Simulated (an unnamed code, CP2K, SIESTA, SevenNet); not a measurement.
## Glassy 66SiO2-6Al2O3-14Na2O-14Li2O (mol %) (218 atoms) in CP2K

Aim: run glassy 66SiO2-6Al2O3-14Na2O-14Li2O (mol %) (218 atoms) in CP2K and see how near its forces come to a plane-wave reference.

Calculated with CP2K 2026.2; the method is named at each step.

## Step 1: Starting point

The cell holds 218 atoms: 46 Si, 8 Al, 20 Na, 20 Li and 124 O. Cell: a = 22.145 Å, b = 11.072 Å, c = 11.072 Å, α = 90.0°, β = 90.0°, γ = 90.0°. 109 atoms (23 Si, 4 Al, 10 Na, 10 Li, 62 O) placed at random at 2.41 g/cm³, melted at 4000 K for 10 ps at fixed volume with the Morse and Coulomb pair potential with partial charges (Pedone, Malavasi, Menziani, Cormack and Segre, J. Phys. Chem. B 110, 11780 (2006)). Quenched from 4000 K to 300 K at 50 K/ps and fixed volume, held 10 ps at zero pressure, then minimised at fixed cell. The cell was repeated 2 x 1 x 1. Then every atom was moved at random, 0.03 Å r.m.s. a Cartesian component.

The yardstick, on the same geometry:

```
method                                           : Kohn-Sham DFT, PBE, PAW, plane waves (unnamed code); cutoff 420 eV, Γ point, fermi-dirac smearing of 0.05 eV; PAW set soft_2
r.m.s. force component                           : 1.638 eV/Å
longest force                                    : 8.75 eV/Å
gap (highest filled to lowest empty level) : 2.415 eV
SCF cycles                                       : 10
time                                             : 49 s on 8 threads of Arm Neoverse V1, shared host
CPU time                                         : 6.1 min
```

## Step 2: PBE, DZVP-MOLOPT-SR, 900/40 Ry, OT DIIS

Method: Kohn-Sham DFT, PBE, GTH-PBE pseudopotentials, Gaussian and plane waves, DZVP-MOLOPT-SR-GTH, orbital transformation.

Contents of input.inp:

```
&GLOBAL
  PROJECT cell
  RUN_TYPE ENERGY_FORCE
  PRINT_LEVEL LOW
&END GLOBAL
&FORCE_EVAL
  METHOD QS
  &DFT
    BASIS_SET_FILE_NAME BASIS_MOLOPT
    POTENTIAL_FILE_NAME GTH_POTENTIALS
    &MGRID
      CUTOFF 900
      REL_CUTOFF 40
      NGRIDS 5
    &END MGRID
    &QS
      EPS_DEFAULT 1.0E-10
    &END QS
    &SCF
      SCF_GUESS ATOMIC
      EPS_SCF 1.0E-06
      MAX_SCF 30
      &OT
        MINIMIZER DIIS
        PRECONDITIONER FULL_ALL
        ENERGY_GAP 0.001
      &END OT
      &OUTER_SCF
        EPS_SCF 1.0E-06
        MAX_SCF 8
      &END OUTER_SCF
      &PRINT
        &RESTART OFF
        &END RESTART
      &END PRINT
    &END SCF
    &XC
      &XC_FUNCTIONAL PBE
      &END XC_FUNCTIONAL
    &END XC
    &PRINT
      &MULLIKEN ON
      &END MULLIKEN
      &HIRSHFELD ON
        SHAPE_FUNCTION DENSITY
      &END HIRSHFELD
      &MO_CUBES
        NHOMO 1
        NLUMO 4
        WRITE_CUBE F
      &END MO_CUBES
    &END PRINT
  &END DFT
  &SUBSYS
    &CELL
      A 22.14458 0.00000 0.00000
      B 0.00000 11.07229 0.00000
      C 0.00000 0.00000 11.07229
    &END CELL
    &TOPOLOGY
      COORD_FILE_NAME structure.xyz
      COORD_FILE_FORMAT XYZ
    &END TOPOLOGY
    &KIND Si
      BASIS_SET DZVP-MOLOPT-SR-GTH-q4
      POTENTIAL GTH-PBE-q4
    &END KIND
    &KIND Al
      BASIS_SET DZVP-MOLOPT-SR-GTH-q3
      POTENTIAL GTH-PBE-q3
    &END KIND
    &KIND Na
      BASIS_SET DZVP-MOLOPT-SR-GTH-q9
      POTENTIAL GTH-PBE-q9
    &END KIND
    &KIND Li
      BASIS_SET DZVP-MOLOPT-SR-GTH-q3
      POTENTIAL GTH-PBE-q3
    &END KIND
    &KIND O
      BASIS_SET DZVP-MOLOPT-SR-GTH-q6
      POTENTIAL GTH-PBE-q6
    &END KIND
  &END SUBSYS
  &PRINT
    &FORCES ON
    &END FORCES
  &END PRINT
&END FORCE_EVAL
```

Contents of structure.xyz:

```xyz
218

Si 0.06953 5.15459 2.14005
Si 2.61040 3.72339 3.26898
Si 6.49390 2.00187 0.71771
Si 6.90911 4.82863 5.12802
Si 2.72489 7.86299 3.99599
Si 10.72130 9.86452 10.03947
Si 3.69704 9.49892 6.56033
Si 7.65494 10.38614 10.26567
Si 5.36519 0.26418 3.04776
Si 9.63821 2.96106 9.65958
Si 8.51371 6.89139 6.94830
Si 2.56368 2.10573 5.83377
Si 5.50470 0.91313 6.01569
Si 1.95426 6.20358 6.43510
Si 4.89572 5.87462 2.77881
Si 7.95655 1.02496 7.84140
Si 0.81581 9.38819 1.73569
Si 7.16576 8.79306 3.64112
Si 4.70107 4.99128 7.43715
Si 0.00155 8.31308 7.28656
Si 1.43120 5.77032 10.29568
Si 0.41898 3.49785 7.20042
Si 9.42053 2.54751 1.56429
Al 2.22575 0.74461 3.19723
Al 9.33084 7.51620 1.73093
Al 9.37447 5.96021 9.88612
Al 2.81192 3.02107 8.98417
Na 6.75808 4.21400 9.23739
Na 1.08996 1.31926 0.25212
Na 10.38094 8.14467 4.37068
Na 10.34285 0.09511 4.58647
Na 4.46789 5.07366 10.76016
Na 9.95842 4.95474 4.77946
Na 6.43477 7.79367 8.89238
Na 4.54119 0.14782 9.20672
Na 8.86580 10.50594 2.05369
Na 7.54798 5.21394 1.16558
Li 8.77258 9.78026 6.14567
Li 6.06164 8.61003 6.45880
Li 9.05625 2.24967 5.36397
Li 1.80766 0.51065 8.66495
Li 10.90421 0.18413 7.17839
Li 2.50677 8.28097 8.82174
Li 3.70479 2.27846 0.48519
Li 7.41268 2.05225 3.59263
Li 6.49102 7.75459 0.83131
Li 4.23183 7.24681 9.27714
O 3.35579 5.80122 6.79141
O 2.61860 10.34373 7.36396
O 0.02104 5.98291 9.50634
O 8.50197 6.21344 8.40365
O 3.85604 4.55403 2.73054
O 2.76121 3.42931 4.83892
O 7.73599 2.78269 1.34949
O 5.51932 6.14567 1.48922
O 8.98295 0.67054 6.66995
[... 158 atom lines left out ...]
O 12.85050 1.08896 4.88543
O 21.69571 3.15228 5.97505
O 21.28803 6.26238 2.66355
O 17.22494 8.09816 4.64859
```

The run is started by

```
> OMP_NUM_THREADS=1 mpirun -np 4 cp2k.psmp -i input.inp > output.txt
```

Numbers of over 12 decimals in the logs are rounded to 6 here.

What it wrote:

```text
CP2K| version string:                                       CP2K version 2026.2
 CP2K| Input file name                                                 input.inp
 GLOBAL| Basis set file name                                        BASIS_MOLOPT
 GLOBAL| Potential file name                                      GTH_POTENTIALS
 GLOBAL| Run type                                                   ENERGY_FORCE
 GLOBAL| Total number of message passing processes                             4
 GLOBAL| Number of threads for this process                                    1
 TOTAL NUMBERS AND MAXIMUM NUMBERS
  Total number of            - Atomic kinds:                                   5
                             - Atoms:                                        218
                             - Shell sets:                                   218
                             - Shells:                                      1070
                             - Primitive Cartesian functions:               1076
                             - Cartesian basis functions:                   2792
                             - Spherical basis functions:                   2614
  Maximum angular momentum of- Orbital basis functions:                        2
                             - Local part of the GTH pseudopotential:          6
                             - Non-local part of the GTH pseudopotential:      2
 SCF PARAMETERS         Density guess:                                    ATOMIC
                        max_scf:                                              30
                        eps_scf:                                        1.00E-06
                        Outer loop SCF in use
                        eps_scf                                         1.00E-06
                        max_scf                                                8
 Extrapolation method: initial_guess
 Number of electrons:                                                       1192
[... lines left out ...]
  Step     Update method      Convergence         Total energy    Change
[... lines left out ...]
  Exchange-correlation energy:                               -693.400693
  Total energy:                                             -3301.873951
  outer SCF iter =    1 RMS gradient =   0.40E-04 energy =      -3301.8739505335
  ----------------------------------- OT ---------------------------------------
  Minimizer      : DIIS                : direct inversion
                                         in the iterative subspace
                                         using   7 DIIS vectors
                                         safer DIIS on
  Preconditioner : FULL_ALL            : diagonalization, state selective
  Precond_solver : DEFAULT
  stepsize       :    0.15000000                  energy_gap     :    0.00100000
  eps_taylor     :   0.10000E-15                  max_taylor     :             4
  ----------------------------------- OT ---------------------------------------
  Step     Update method      Convergence         Total energy    Change
[...]
4 OT DIIS     0.15E+00     0.00000172     -3301.8798407001 -3.67E-05
     5 OT DIIS     0.15E+00     0.00000061     -3301.8798408739 -1.74E-07
  *** SCF run converged in     5 steps ***
  Electronic density on regular grids:      -1191.9999999816        0.0000000184
  Core density on regular grids:             1191.9999999313       -0.0000000687
  Total charge density on r-space grids:       -0.0000000502
  Total charge density g-space grids:          -0.0000000502
  Overlap energy of the core charge distribution:               4.99003e-06
  Self energy of the core charge distribution:              -8332.048278
  Core Hamiltonian energy:                                   2311.370236
  Hartree energy:                                            3412.199664
  Exchange-correlation energy:                               -693.401468
  Total energy:                                             -3301.879841
  outer SCF iter =    2 RMS gradient =   0.61E-06 energy =      -3301.8798408739
  outer SCF loop converged in   2 iterations or   35 steps
 !-----------------------------------------------------------------------------!
                     Mulliken Population Analysis
 #  Atom  Element  Kind  Atomic population                           Net charge
       1     Si       1          3.337988                              0.662012
       2     Si       1          3.212694                              0.787306
       3     Si       1          3.366476                              0.633524
[...]
217     O        5          6.605962                             -0.605962
     218     O        5          6.640420                             -0.640420
 # Total charge                           1192.000000                 -0.000000
 !-----------------------------------------------------------------------------!
 !-----------------------------------------------------------------------------!
                           Hirshfeld Charges
  #Atom  Element  Kind  Ref Charge     Population                    Net charge
      1       Si     1       4.000          3.486                         0.514
      2       Si     1       4.000          3.481                         0.519
      3       Si     1       4.000          3.524                         0.476
[...]
217       O      5       6.000          6.312                        -0.312
    218       O      5       6.000          6.438                        -0.438
  Total Charge                                                           -0.000
 !-----------------------------------------------------------------------------!
  Eigenvalues of the occupied subspace spin            1
      -1.81145289     -1.80690242     -1.80386962     -1.79705317
      -1.78875710     -1.78515367     -1.78454191     -1.78050293
      -1.77843512     -1.77829472     -1.77584372     -1.76901414
[...]
0.13304406      0.13595520      0.13979856      0.14419995
 Fermi Energy [eV] :    3.923880
  Using OT eigensolver for additional unoccupied orbitals spin            1
  Lowest Eigenvalues of the unoccupied subspace spin            1
 OT| Eigensolver reached convergence in 283 iterations
       0.22607385      0.23778047      0.24947499      0.26454289
 HOMO - LUMO gap [eV] :    2.227902
 ENERGY| Total FORCE_EVAL ( QS ) energy [hartree]          -3301.879841
 FORCES| Atomic forces [hartree/bohr]
 FORCES|   Atom     x               y               z               |f|
 FORCES|      1  5.97744154E-02 -5.44241164E-02 -5.59103548E-02   9.82900451E-02
 FORCES|      2 -8.00328399E-05  2.42983678E-03  5.66966921E-03   6.16892705E-03
 FORCES|      3  5.18902179E-02 -5.81148792E-02 -5.15356913E-03   7.80800434E-02
[...]
FORCES|    217 -2.69215536E-02  1.77389076E-02  7.52855614E-02   8.18984410E-02
 FORCES|    218  4.72018443E-03  5.19613721E-03 -1.63445463E-02   1.77883157E-02
 FORCES| Sum     1.25714994E-03  4.40458348E-02 -8.31952286E-03
 FORCES| Total atomic force                                       4.48422842E-02
```

Banners, paths, timers and routine set-up lines are dropped from the logs unmarked, and long logs keep their key lines alone; longer cuts are marked.

Compared with the plane-wave run:

```yaml
r_m_s_force_component: 1.629 eV/Å
r_m_s_difference_of_force_components: 136.7 meV/Å
longest_difference_of_force_vectors: 915.1 meV/Å
force_difference_over_r_m_s_force: 8.349 %
slope_of_forces_against_the_reference_s: 0.9914
correlation_of_force_components: 0.9965
spacing_of_highest_filled_and_lowest_empty_level: 2.228 eV
gap_difference: -0.1873 eV
```

Length of the force difference by element (eV/Å):

```csv
element,atoms,mean,most
Al,8,0.17,0.27
Li,20,0.092,0.17
Na,20,0.56,0.92
O,124,0.11,0.28
Si,46,0.23,0.59
```

A closer look about Al26, one of the 8 Al atoms: 14 atoms, nearest first, numbered in the order of the input, with positions taken from that point.

```
 atom      x      y      z  distance (Å)  bonds  Hirshfeld charge (e)     Fx     Fy  Fz (eV/Å)
 Al26   0.00   0.00   0.00          0.00      4                  0.47   3.43   1.79      -0.95
 O103  -0.34  -1.63   0.35          1.70      4                 -0.34  -1.82  -0.34       0.49
  O51  -0.87   0.25  -1.48          1.74      4                 -0.33  -0.84  -1.11       1.27
  O96  -0.26   0.95   1.46          1.76      3                 -0.39  -1.68  -1.80      -3.85
 O159   1.78   0.07  -0.37          1.82      2                 -0.36  -2.09   0.20      -0.74
 Si10   0.26  -3.00  -0.23          3.02      4                  0.56  -1.76   0.05       0.99
 Na37  -1.83  -0.75   2.35          3.07      4                  0.37  -0.19  -0.94       0.52
Si130   3.14  -0.22   0.40          3.17      4                  0.45  -2.90  -1.20       0.21
 Si11  -0.86   0.93  -2.94          3.20      4                  0.48   0.94  -2.16       0.15
 Na28  -2.62  -1.75  -0.65          3.21      5                  0.35   0.38  -1.10       0.04
 O188   2.56  -0.34   1.97          3.25      2                 -0.28   0.25   0.02       0.73
  O80   1.34  -2.69  -1.32          3.28      2                 -0.23   1.97  -0.24       0.05
 Al25  -0.04   1.56   2.92          3.31      4                  0.47   0.78   1.38       2.79
  O73   1.35   2.84  -1.11          3.34      2                 -0.24  -0.18  -0.93       0.92
```

Forces lie 8.3 % from the reference's.

The forces add up to 2.3 eV/Å instead of zero, usually a sign of too coarse a grid.

## Step 3: PBE, SZV-MOLOPT-SR, 900/40 Ry, TRS4 filter 1e-06, SCF 1e-06

Method: Kohn-Sham DFT, PBE, GTH-PBE pseudopotentials, Gaussian and plane waves, SZV-MOLOPT-SR-GTH, linear-scaling purification of the density matrix.

Contents of input.inp:

```
&GLOBAL
  PROJECT cell
  RUN_TYPE ENERGY_FORCE
  PRINT_LEVEL LOW
&END GLOBAL
&FORCE_EVAL
  METHOD QS
  &DFT
    BASIS_SET_FILE_NAME BASIS_MOLOPT
    POTENTIAL_FILE_NAME GTH_POTENTIALS
    &MGRID
      CUTOFF 900
      REL_CUTOFF 40
      NGRIDS 5
    &END MGRID
    &QS
      EPS_DEFAULT 1.0E-10
      LS_SCF T
    &END QS
    &LS_SCF
      PURIFICATION_METHOD TRS4
      EPS_FILTER 1.0E-06
      EPS_SCF 1.0E-06
      MAX_SCF 60
      S_PRECONDITIONER ATOMIC
      MIXING_FRACTION 0.45
      REPORT_ALL_SPARSITIES F
    &END LS_SCF
    &XC
      &XC_FUNCTIONAL PBE
      &END XC_FUNCTIONAL
    &END XC
    &PRINT
      &MULLIKEN ON
      &END MULLIKEN
    &END PRINT
  &END DFT
  &SUBSYS
    &CELL
      A 22.14458 0.00000 0.00000
      B 0.00000 11.07229 0.00000
      C 0.00000 0.00000 11.07229
    &END CELL
    &TOPOLOGY
      COORD_FILE_NAME structure.xyz
      COORD_FILE_FORMAT XYZ
    &END TOPOLOGY
    &KIND Si
      BASIS_SET SZV-MOLOPT-SR-GTH-q4
      POTENTIAL GTH-PBE-q4
    &END KIND
    &KIND Al
      BASIS_SET SZV-MOLOPT-SR-GTH-q3
      POTENTIAL GTH-PBE-q3
    &END KIND
    &KIND Na
      BASIS_SET SZV-MOLOPT-SR-GTH-q9
      POTENTIAL GTH-PBE-q9
    &END KIND
    &KIND Li
      BASIS_SET SZV-MOLOPT-SR-GTH-q3
      POTENTIAL GTH-PBE-q3
    &END KIND
    &KIND O
      BASIS_SET SZV-MOLOPT-SR-GTH-q6
      POTENTIAL GTH-PBE-q6
    &END KIND
  &END SUBSYS
  &PRINT
    &FORCES ON
    &END FORCES
  &END PRINT
&END FORCE_EVAL
```

structure.xyz is that of step 2.

What it wrote:

```text
CP2K| version string:                                       CP2K version 2026.2
 CP2K| Input file name                                                 input.inp
 GLOBAL| Basis set file name                                        BASIS_MOLOPT
 GLOBAL| Potential file name                                      GTH_POTENTIALS
[... lines left out ...]
 Re-scaling the density matrix to get the right number of electrons
[... lines left out ...]
 SCF run converged in     6 steps.
[... lines left out ...]
     218     O        5          6.860977                             -0.860977
 # Total charge                           1192.000650                 -0.000650
 !-----------------------------------------------------------------------------!
 ENERGY| Total FORCE_EVAL ( QS ) energy [hartree]          -3286.806123
 FORCES| Atomic forces [hartree/bohr]
 FORCES|   Atom     x               y               z               |f|
 FORCES|      1  6.44548196E-02 -6.67636199E-02 -4.86496901E-02   1.04778801E-01
 FORCES|      2  9.72818174E-04  2.48935877E-02  4.83730588E-04   2.49172848E-02
 FORCES|      3  5.71648685E-02 -7.83546555E-02 -6.04233290E-04   9.69929860E-02
[...]
FORCES|    217 -5.93064169E-02  5.43655769E-02  1.02412282E-01   1.30234951E-01
 FORCES|    218 -3.73034150E-02 -2.63363041E-02  3.20678143E-02   5.57986594E-02
 FORCES| Sum     3.23321780E-03  4.62511385E-02 -9.04970296E-03
 FORCES| Total atomic force                                       4.72389525E-02
```

Numbers from this run, and their distance from the reference:

```yaml
r_m_s_force_component: 2.518 eV/Å
r_m_s_difference_of_force_components: 1136 meV/Å
longest_difference_of_force_vectors: 4619 meV/Å
force_difference_over_r_m_s_force: 69.34 %
slope_of_forces_against_the_reference_s: 1.442
correlation_of_force_components: 0.9377
```

This is a coarse setting, run to see what it loses.

Against the first run (8.3 %), the force difference from the reference is 69 % (6 SCF steps against 35).

The forces add up to 2.4 eV/Å instead of zero, usually a sign of too coarse a grid.

## Step 4: All runs compared

Differences are against the plane-wave reference, forces as r.m.s. over components; share is that over the reference's r.m.s. force, slope the least-squares factor from reference forces to these. Total energies of different programs have different zeros and aren't compared.

| run | Δ force, r.m.s. (meV/Å) | share (%) | slope | Δ gap (eV) | cores | CPU time | memory (GiB) |
| --- | --- | --- | --- | --- | --- | --- | --- |
| reference | - | - | - | - | 8 | 6.1 min | 5.1 |
| CP2K PBE, DZVP-MOLOPT-SR, 900/40 Ry, OT DIIS | 137 | 8.35 | 0.991 | -0.187 | 4 | - | - |
| CP2K PBE, SZV-MOLOPT-SR, 900/40 Ry, TRS4 filter 1e-06, SCF 1e-06 (coarse) | 1136 | 69.3 | 1.442 | - | 4 | - | - |

Rows marked coarse were listed beforehand as settings not expected to be converged; some can still land near the reference.

CPU time is summed over cores on a shared host, where runs went side by side, so it is rough.

Further runs of this program without a result: CP2K PBE, SZV-MOLOPT-SR, 900/40 Ry, OT DIIS (cut off at its time limit).

## Step 5: Summary of results

```json
{"nearest in forces": "CP2K PBE, DZVP-MOLOPT-SR, 900/40 Ry, OT DIIS, 8.3 %"}
```

**Reading.** The PBE run in local orbitals, coarse settings apart, differs by 8.3 % (CP2K PBE, DZVP-MOLOPT-SR, 900/40 Ry, OT DIIS); basis, grid and potentials can all enter. Runs with settings chosen to be coarse differ by 69 % (CP2K PBE, SZV-MOLOPT-SR, 900/40 Ry, TRS4 filter 1e-06, SCF 1e-06), their programs' other errors included. At the same functional, the gap of CP2K PBE, DZVP-MOLOPT-SR, 900/40 Ry, OT DIIS lies 0.19 eV below the reference's 2.42 eV. The quench rate of 50 K/ps is many orders above laboratory rates, so the cell is likely richer in defects and strain than a real sample. The network of bonds at the start is that of the classical potential that made the cell, and needn't be the one that DFT or experiment would give. The electronic-structure runs sample only Γ, in a cell whose shortest periodic width is 11 Å.

[Also dropped from logs without a mark: logging warnings of Python, and SIESTA's first energy breakdown and zero terms.]

[Logs are printed without paths, hosts, clocks, repeated set-up lines and the standing remarks that a program may print on its own settings, such as how far it seeks lower states.]

[Hosts, paths, dates, database ids (printed as entryN), source tags and the programs' standing remarks are cut or masked in the printed files.]
